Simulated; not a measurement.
# Preparing CaF2 (Fm-3m) as a host crystal, part 2 of 2

Aim: the runs on the perfect crystal CaF2 (Fm-3m) that a defect calculation needs first.

Plane-wave PAW DFT, PBE; relaxation of the defect-free supercell in its symmetry; PAW set soft_1 (the session's first sound run).

So far: Set-up; Defect free supercell relaxed in its symmetry.

## (3) Defect free supercell relaxed from displaced atoms

This step: plane-wave PAW DFT, PBE; relaxation of the defect-free supercell from random displacements, a test of the host's stability; PAW set soft_1.

pristine.rattled/input.yaml

```yaml
crystal:
  lattice:
    - [-5.5118242108, 5.5118242108, 5.5118242108]
    - [5.5118242108, -5.5118242108, 5.5118242108]
    - [5.5118242108, 5.5118242108, -5.5118242108]
  atoms:
    - { symbol: Ca, position: [0.0, 0.0, 0.0] }
    - { symbol: Ca, position: [0.0, 0.25, 0.75] }
    - { symbol: Ca, position: [0.0, 0.5, 0.5] }
    - { symbol: Ca, position: [0.0, 0.75, 0.25] }
    - { symbol: Ca, position: [0.25, 0.0, 0.75] }
    - { symbol: Ca, position: [0.25, 0.25, 0.5] }
    - { symbol: Ca, position: [0.25, 0.5, 0.25] }
    - { symbol: Ca, position: [0.25, 0.75, 0.0] }
    - { symbol: Ca, position: [0.5, 0.0, 0.5] }
    - { symbol: Ca, position: [0.5, 0.25, 0.25] }
    - { symbol: Ca, position: [0.5, 0.5, 0.0] }
    - { symbol: Ca, position: [0.5, 0.75, 0.75] }
    - { symbol: Ca, position: [0.75, 0.0, 0.25] }
    - { symbol: Ca, position: [0.75, 0.25, 0.0] }
    - { symbol: Ca, position: [0.75, 0.5, 0.75] }
    - { symbol: Ca, position: [0.75, 0.75, 0.5] }
    - { symbol: F, position: [0.0, 0.0, 0.25] }
    - { symbol: F, position: [0.0, 0.25, 0.0] }
    - { symbol: F, position: [0.0, 0.5, 0.75] }
    - { symbol: F, position: [0.0, 0.75, 0.5] }
    - { symbol: F, position: [0.25, 0.0, 0.0] }
    - { symbol: F, position: [0.25, 0.25, 0.75] }
    - { symbol: F, position: [0.25, 0.5, 0.5] }
    - { symbol: F, position: [0.25, 0.75, 0.25] }
    - { symbol: F, position: [0.5, 0.0, 0.75] }
    - { symbol: F, position: [0.5, 0.25, 0.5] }
    - { symbol: F, position: [0.5, 0.5, 0.25] }
    - { symbol: F, position: [0.5, 0.75, 0.0] }
    - { symbol: F, position: [0.75, 0.0, 0.5] }
    - { symbol: F, position: [0.75, 0.25, 0.25] }
    - { symbol: F, position: [0.75, 0.5, 0.0] }
    - { symbol: F, position: [0.75, 0.75, 0.75] }
    - { symbol: F, position: [0.0, 0.0, 0.75] }
    - { symbol: F, position: [0.0, 0.25, 0.5] }
    - { symbol: F, position: [0.0, 0.5, 0.25] }
    - { symbol: F, position: [0.0, 0.75, 0.0] }
    - { symbol: F, position: [0.25, 0.0, 0.5] }
    - { symbol: F, position: [0.25, 0.25, 0.25] }
    - { symbol: F, position: [0.25, 0.5, 0.0] }
    - { symbol: F, position: [0.25, 0.75, 0.75] }
    - { symbol: F, position: [0.5, 0.0, 0.25] }
    - { symbol: F, position: [0.5, 0.25, 0.0] }
    - { symbol: F, position: [0.5, 0.5, 0.75] }
    - { symbol: F, position: [0.5, 0.75, 0.5] }
    - { symbol: F, position: [0.75, 0.0, 0.0] }
    - { symbol: F, position: [0.75, 0.25, 0.75] }
    - { symbol: F, position: [0.75, 0.5, 0.5] }
    - { symbol: F, position: [0.75, 0.75, 0.25] }
basis:
  ecutwfc: 420
  xc_grid: 2
hamiltonian:
  xc: pbe
  pseudopotentials: { kind: paw, paw: { folder: soft_1 } }
kpoints:
  mp_grid: { grid: [1, 1, 1] }
scf:
  occupations: { method: fermi_dirac, width: 0.01 }
  max_iter: 100
  lower_state_search: "off"
output:
  forces: true
relax:
  f_tol: 0.015
  max_steps: 120
  random_displacement: { amplitude: 0.06, seed: 7707 }
checkpoint:
  write: "../pristine.rattled.run"
  compress: false
  write_wavefunctions: false
  write_every: 100000
```

Command:

```sh
dft run input.yaml --threads 8 --pin off --max-ram 17899MiB --backend cpu --events-out ev --progress --plain --runs-dir out
```

Numbers of over 12 decimals in the logs are rounded to 6 here.

Output:

```text
[...]
Crystal: 48 atoms, lattice volume = 669.801 Å³
Basis set: ecut = 420 eV, 13067 PW (Γ), exchange–correlation on 128×128×128 points (8 copies of the dense FFT grid, shifted against one another)
Bands: 240, of which v1, the nominal top of the filled ones, is band 192 counted from 1 (191 counted from 0)
Symmetry: 1 space group operations
k-points: 1
[...]
SCF iter   1: F=—  HF=-55084.345634 eV  |F-HF|=—  |Δ(HF+E_count)|=         —  Δρ=1.58e-1  dr2=1.65e2  ethr=3.10e-3  ⟨swp⟩=12.0  Hψ=1392  notcnv=0
[...]
SCF iter  10: F=-55036.452635 eV  HF=-55036.452634 eV  |F-HF|=4.70e-7  |Δ(HF+E_count)|=   2.25e-7  Δρ=7.29e-6  dr2=1.69e-7  ethr=1.46e-9  ⟨swp⟩=4.0  Hψ=701  notcnv=0
SCF 1 converged in 10 iterations: F = -55036.452635 eV  dr2 = 1.69e-7
[...]
relax step   1: F+E_penalty+E_count = -55036.45263468 eV  Δ(F+E_penalty+E_count) = +0.000e0 eV  max|allowed force component| = 7.477e-1 eV/Å  Δτ_max = 0.0000 Å  (10 SCF iters, dr2 threshold 5.63e-6 eV, accepted)
[... the SCF cycles and remarks between the steps are left out from here to the last step ...]
relax step   2: F+E_penalty+E_count = -55036.77371839 eV  Δ(F+E_penalty+E_count) = -3.211e-1 eV  max|allowed force component| = 4.441e-1 eV/Å  Δτ_max = 0.1146 Å  (7 SCF iters, dr2 threshold 3.49e-5 eV, accepted)
relax step   3: F+E_penalty+E_count = -55036.96852250 eV  Δ(F+E_penalty+E_count) = -1.948e-1 eV  max|allowed force component| = 7.552e-3 eV/Å  Δτ_max = 0.0806 Å  (6 SCF iters, dr2 threshold 1.23e-5 eV, accepted)
iter 1 solved again at ethr=4.64e-10 eV; its pass at ethr=3.10e-3 eV (dr2=1.78e-6 eV) is discarded
[...]
SCF iter   4: F=-55036.968523 eV  HF=-55036.968523 eV  |F-HF|=8.13e-9  |Δ(HF+E_count)|=   3.15e-7  Δρ=1.00e-6  dr2=7.42e-9  ethr=2.60e-11  ⟨swp⟩=3.0  Hψ=628  notcnv=0
SCF 4 converged in 4 iterations: F = -55036.968523 eV  dr2 = 7.42e-9
relax step   4: F+E_penalty+E_count = -55036.96852319 eV  Δ(F+E_penalty+E_count) = -6.979e-7 eV  max|allowed force component| = 7.482e-3 eV/Å  Δτ_max = 0.0000 Å  (4 SCF iters, accepted)
NSCF: frozen V_eff on 1 k-points
[...]
SCF converged after 4 iterations
Free energy (F): -55036.968523 eV
[...]
Internal energy: -55036.968523 eV  (E = F + TS)
E sigma→0 (E₀):  -55036.968523 eV
Fermi energy:    6.654421 eV
[...]
--- Forces (eV/Å), atoms counted from 1 ---
  atom   1  Ca    -0.00183513    -0.00030765     0.00383446
  atom   2  Ca     0.00210761    -0.00480616    -0.00475674
  atom   3  Ca    -0.00081585    -0.00017345    -0.00273292
  atom   4  Ca     0.00384268     0.00369202    -0.00160490
  atom   5  Ca    -0.00035351     0.00195762    -0.00125189
  atom   6  Ca    -0.00374506     0.00107801    -0.00155673
  atom   7  Ca    -0.00227190    -0.00111457    -0.00030891
  atom   8  Ca     0.00241631    -0.00098426    -0.00295222
  atom   9  Ca     0.00113082    -0.00131244     0.00249609
  atom  10  Ca     0.00092589     0.00265227     0.00097232
  atom  11  Ca     0.00154533    -0.00065931    -0.00363603
  atom  12  Ca    -0.00046370     0.00166181     0.00132534
  atom  13  Ca    -0.00227601    -0.00149534     0.00024010
  atom  14  Ca     0.00064237    -0.00086757     0.00109982
  atom  15  Ca     0.00207280     0.00261126     0.00196623
  atom  16  Ca     0.00386537    -0.00010442    -0.00202455
  atom  17  F      0.00048154     0.00305157    -0.00306218
  atom  18  F      0.00138472    -0.00190476     0.00354198
  atom  19  F      0.00282724     0.00204007     0.00563901
  atom  20  F      0.00029824    -0.00411972    -0.00173013
  atom  21  F      0.00267464     0.00531890     0.00037946
  atom  22  F     -0.00427462     0.00051893    -0.00207148
  atom  23  F      0.00293458    -0.00322749     0.00089320
  atom  24  F     -0.00108686     0.00011132    -0.00093860
  atom  25  F     -0.00033561     0.00175352     0.00599620
  atom  26  F      0.00279199     0.00217479    -0.00017142
  atom  27  F     -0.00012618     0.00219839    -0.00544274
  atom  28  F     -0.00221749    -0.00748206     0.00047507
  atom  29  F     -0.00632664     0.00074193     0.00225133
  atom  30  F     -0.00203183     0.00204616     0.00172270
  atom  31  F     -0.00156121    -0.00168518    -0.00473174
  atom  32  F      0.00105447     0.00022618     0.00034686
  atom  33  F      0.00072378     0.00466706     0.00110584
  atom  34  F     -0.00264332     0.00172582     0.00074989
  atom  35  F      0.00413823     0.00292891    -0.00239968
  atom  36  F      0.00208896    -0.00449445     0.00019658
  atom  37  F     -0.00254326     0.00182838    -0.00087754
  atom  38  F      0.00102816     0.00098979     0.00024114
  atom  39  F     -0.00516867    -0.00294054     0.00039410
  atom  40  F      0.00022294    -0.00318739     0.00506414
  atom  41  F     -0.00220063     0.00365052     0.00032307
  atom  42  F      0.00441367     0.00354779    -0.00450145
  atom  43  F      0.00084219     0.00130780     0.00093000
  atom  44  F      0.00143355    -0.00478983     0.00100917
  atom  45  F     -0.00232296     0.00046457     0.00177492
  atom  46  F     -0.00220780    -0.00230757     0.00666850
  atom  47  F      0.00189734    -0.00043510    -0.00051395
  atom  48  F     -0.00296227    -0.00654039    -0.00439551
  max |Σ_I F_I| component: 2.38e-5 eV/Å
--- Band table (eV) ---
[...]
--- Relaxed structure (4 steps of the walk, 4 accepted, 0 SCFs on fresh bases) ---
  F+E_penalty+E_count = -55036.96852319 eV   max|allowed force component| = 7.482e-3 eV/Å
  atoms:
    - { symbol: Ca, position: [-0.000801, -6.249815533424153e-5, -0.000123] }
    - { symbol: Ca, position: [-0.000597, 0.250097, 0.750099] }
    - { symbol: Ca, position: [-0.000668, 0.500028, 0.499933] }
    - { symbol: Ca, position: [-0.000523, 0.750138, 0.249871] }
    - { symbol: Ca, position: [0.249238, 5.285816109384944e-5, 0.749850] }
    - { symbol: Ca, position: [0.249321, 0.250167, 0.499945] }
    - { symbol: Ca, position: [0.249424, 0.500088, 0.250020] }
    - { symbol: Ca, position: [0.249392, 0.750013, -3.3213221832417705e-5] }
    - { symbol: Ca, position: [0.499228, -2.6851217804774532e-5, 0.500006] }
    - { symbol: Ca, position: [0.499193, 0.250014, 0.249717] }
    - { symbol: Ca, position: [0.499607, 0.500260, 7.45572363490882e-5] }
    - { symbol: Ca, position: [0.499292, 0.749950, 0.750015] }
    - { symbol: Ca, position: [0.749376, 0.000224, 0.250170] }
    - { symbol: Ca, position: [0.749260, 0.249950, -7.480239729726335e-5] }
    - { symbol: Ca, position: [0.749227, 0.499868, 0.749811] }
    - { symbol: Ca, position: [0.749477, 0.750063, 0.499948] }
    - { symbol: F, position: [-0.000682, 0.000210, 0.249657] }
    - { symbol: F, position: [-0.000676, 0.249761, -8.224614533619556e-5] }
    - { symbol: F, position: [-0.001145, 0.499521, 0.749712] }
    - { symbol: F, position: [-0.000169, 0.749987, 0.500139] }
    - { symbol: F, position: [0.249073, 5.6840386753631567e-5, -0.000498] }
    - { symbol: F, position: [0.249368, 0.250416, 0.750246] }
    - { symbol: F, position: [0.249278, 0.499948, 0.499891] }
    - { symbol: F, position: [0.249585, 0.750275, 0.250372] }
    - { symbol: F, position: [0.498697, -0.000533, 0.749644] }
    - { symbol: F, position: [0.499371, 0.250003, 0.499806] }
    - { symbol: F, position: [0.499533, 0.500219, 0.249722] }
    - { symbol: F, position: [0.499770, 0.750049, 0.000457] }
    - { symbol: F, position: [0.749016, 0.000290, 0.500066] }
    - { symbol: F, position: [0.749224, 0.250117, 0.249985] }
    - { symbol: F, position: [0.749545, 0.500493, 0.000132] }
    - { symbol: F, position: [0.749462, 0.749982, 0.750146] }
    - { symbol: F, position: [-0.000998, -0.000121, 0.749495] }
    - { symbol: F, position: [-0.000726, 0.249999, 0.499939] }
    - { symbol: F, position: [-0.000710, 0.499878, 0.249635] }
    - { symbol: F, position: [-0.000311, 0.749994, 3.136498193206938e-5] }
    - { symbol: F, position: [0.249215, 0.000413, 0.499995] }
    - { symbol: F, position: [0.249499, 0.250153, 0.249907] }
    - { symbol: F, position: [0.249317, 0.500297, 0.000243] }
    - { symbol: F, position: [0.249308, 0.749624, 0.750269] }
    - { symbol: F, position: [0.499007, 4.825707992676953e-5, 0.249673] }
    - { symbol: F, position: [0.499442, 0.250071, -0.000374] }
    - { symbol: F, position: [0.499238, 0.499942, 0.749829] }
    - { symbol: F, position: [0.499554, 0.749840, 0.500120] }
    - { symbol: F, position: [0.749047, 3.4984162737727864e-5, -9.488479503483305e-5] }
    - { symbol: F, position: [0.748986, 0.249842, 0.750291] }
    - { symbol: F, position: [0.749315, 0.500105, 0.499835] }
    - { symbol: F, position: [0.750105, 0.750630, 0.250671] }
```

The job ended after 7.7 s (8 threads of AMD EPYC 7B13 (Zen 3), shared host; peak memory 0.88 GiB).

Relaxation path:

```
step  energy less that of the first step (eV)  largest force component (eV/Å)
   1                                   0.0000                          0.7477
   2                                  -0.3211                          0.4441
   3                                  -0.5159                          0.0076
   4                                  -0.5159                          0.0075
```

The relaxation ends 11 meV an atom lower than the displaced start, with a largest force component of 0.0075 eV/Å.

## (4) Host on a dense mesh

This step: plane-wave PAW DFT, PBE; single point of the defect-free host, a test of the k-point sampling; PAW set soft_1.

System of this step: CaF2 (Fm-3m). It takes space group Fm-3m (No. 225, cubic). Conventional cell: a = 5.512 Å, b = 5.512 Å, c = 5.512 Å, α = 90.00°, β = 90.00°, γ = 90.00°. Nearest to Ca lie 8 F at 2.39 Å. Nearest to F lie 4 Ca at 2.39 Å. Farther neighbours and most contacts between anions are not listed.

dense/input.yaml

```yaml
crystal:
  lattice:
    - [0.0, 2.7559121054, 2.7559121054]
    - [2.7559121054, 0.0, 2.7559121054]
    - [2.7559121054, 2.7559121054, 0.0]
  atoms:
    - { symbol: Ca, position: [0.0, 0.0, 0.0] }
    - { symbol: F, position: [0.75, 0.75, 0.75] }
    - { symbol: F, position: [0.25, 0.25, 0.25] }
basis:
  ecutwfc: 420
  xc_grid: 2
hamiltonian:
  xc: pbe
  pseudopotentials: { kind: paw, paw: { folder: soft_1 } }
kpoints:
  mp_grid: { grid: [9, 9, 9] }
scf:
  occupations: { method: fermi_dirac, width: 0.01 }
  max_iter: 100
  lower_state_search: "off"
checkpoint:
  write: "../dense.run"
  compress: false
  write_wavefunctions: false
  write_every: 100000
```

Output:

```text
[...]
Crystal: 3 atoms, lattice volume = 41.863 Å³
Basis set: ecut = 420 eV, 869 PW (Γ), exchange–correlation on 54×54×54 points (8 copies of the dense FFT grid, shifted against one another)
Bands: 16, of which v1, the nominal top of the filled ones, is band 12 counted from 1 (11 counted from 0)
Symmetry: 48 space group operations
[...]
k-points: 35 of 729
[...]
SCF iter   1: F=—  HF=-3442.810741 eV  |F-HF|=—  |Δ(HF+E_count)|=         —  Δρ=1.58e-1  dr2=1.02e1  ethr=3.10e-3  ⟨swp⟩=6.6  Hψ=3546  notcnv=0
[...]
SCF iter   7: F=-3439.819166 eV  HF=-3439.819166 eV  |F-HF|=1.34e-8  |Δ(HF+E_count)|=   2.01e-7  Δρ=6.13e-6  dr2=1.84e-8  ethr=4.17e-10  ⟨swp⟩=3.0  Hψ=1267  notcnv=0
SCF 1 converged in 7 iterations: F = -3439.819166 eV  dr2 = 1.84e-8
[...]
SCF converged after 7 iterations
Free energy (F): -3439.819166 eV
[...]
Internal energy: -3439.819166 eV  (E = F + TS)
E sigma→0 (E₀):  -3439.819166 eV
Fermi energy:    6.646143 eV
[...]
```

It took 0.3 s on 8 threads; peak memory 0.36 GiB; 1.3 s of CPU time.

## (5) Defect free supercell at the zone centre

The supercell is run at the zone centre, to see how far that sampling misses the dense mesh.

System of this step: CaF2 (Fm-3m). The cell holds 48 atoms: 16 Ca and 32 F. Its edges and angles: a = 9.547 Å, b = 9.547 Å, c = 9.547 Å, α = 109.5°, β = 109.5°, γ = 109.5°.

pristine.sampling_gamma/input.yaml, as its differences from pristine.rattled/input.yaml of step 3:

```diff
@@ -66,10 +66,4 @@
   lower_state_search: "off"
-output:
-  forces: true
-relax:
-  f_tol: 0.015
-  max_steps: 120
-  random_displacement: { amplitude: 0.06, seed: 7707 }
 checkpoint:
-  write: "../pristine.rattled.run"
+  write: "../pristine.sampling_gamma.run"
   compress: false
```

Output:

```text
[...]
Crystal: 48 atoms, lattice volume = 669.801 Å³
Basis set: ecut = 420 eV, 13067 PW (Γ), exchange–correlation on 128×128×128 points (8 copies of the dense FFT grid, shifted against one another)
Bands: 240, of which v1, the nominal top of the filled ones, is band 192 counted from 1 (191 counted from 0)
Symmetry: 768 space group operations
[...]
k-points: 1
[...]
SCF iter   1: F=—  HF=-55084.711967 eV  |F-HF|=—  |Δ(HF+E_count)|=         —  Δρ=1.58e-1  dr2=1.64e2  ethr=3.10e-3  ⟨swp⟩=12.0  Hψ=1291  notcnv=0
[...]
SCF iter   6: F=—  HF=-55036.963864 eV  |F-HF|=—  |Δ(HF+E_count)|=   4.16e-2  Δρ=3.27e-4  dr2=8.80e-4  ethr=5.34e-6  ⟨swp⟩=4.0  Hψ=303  notcnv=0  defer=26
automatic band count: iteration 6 solves 222 bands in place of 240: the levels show a gap, and the empty bands left out lie too high to hold charge; the band table lists the bands solved (type scf.n_extra_bands for more)
SCF iter   7: F=—  HF=-55036.967219 eV  |F-HF|=—  |Δ(HF+E_count)|=   3.35e-3  Δρ=5.77e-5  dr2=1.75e-5  ethr=2.29e-7  ⟨swp⟩=3.0  Hψ=379  notcnv=0  defer=26
[...]
SCF iter   9: F=-55036.968820 eV  HF=-55036.968820 eV  |F-HF|=2.13e-8  |Δ(HF+E_count)|=   1.45e-6  Δρ=1.35e-6  dr2=9.48e-9  ethr=2.60e-11  ⟨swp⟩=13.0  Hψ=873  notcnv=0
SCF 1 converged in 9 iterations: F = -55036.968820 eV  dr2 = 9.48e-9
[...]
SCF converged after 9 iterations
Free energy (F): -55036.968820 eV
[...]
Internal energy: -55036.968820 eV  (E = F + TS)
E sigma→0 (E₀):  -55036.968820 eV
Fermi energy:    6.654415 eV
[...]
```

The job ended after 2.1 s (8 threads; peak memory 0.85 GiB).

## (6) Outcome

| Property | Result |
| --- | --- |
| supercell relaxed in its symmetry less the displaced and relaxed one | 0.000 eV |
| energy an atom at the zone centre alone less that on the dense mesh | 0.003 eV |

What this shows: Step 3: The energy fell by 0.516 eV from the randomly displaced start; against the sites as typed, F48 ends farthest off, by 0.01 Å, once the mean shift is taken out. The displaced cell ends within 0.01 eV of the symmetric one relaxed in its symmetry, so no lower structure shows in this supercell. All at zero temperature.

[Logs are printed without paths, hosts, clocks, repeated set-up lines and the standing remarks that a program may print on its own settings, such as how far it seeks lower states.]

[Hosts, paths, dates, database ids (printed as entryN), source tags and the programs' standing remarks are cut or masked in the printed files.]

[Runs of the host that timed out are not shown.]

[For some hosts the program warned that the k-mesh of the response run may be too coarse for force constants and the static dielectric constant; such warnings are not always shown.]
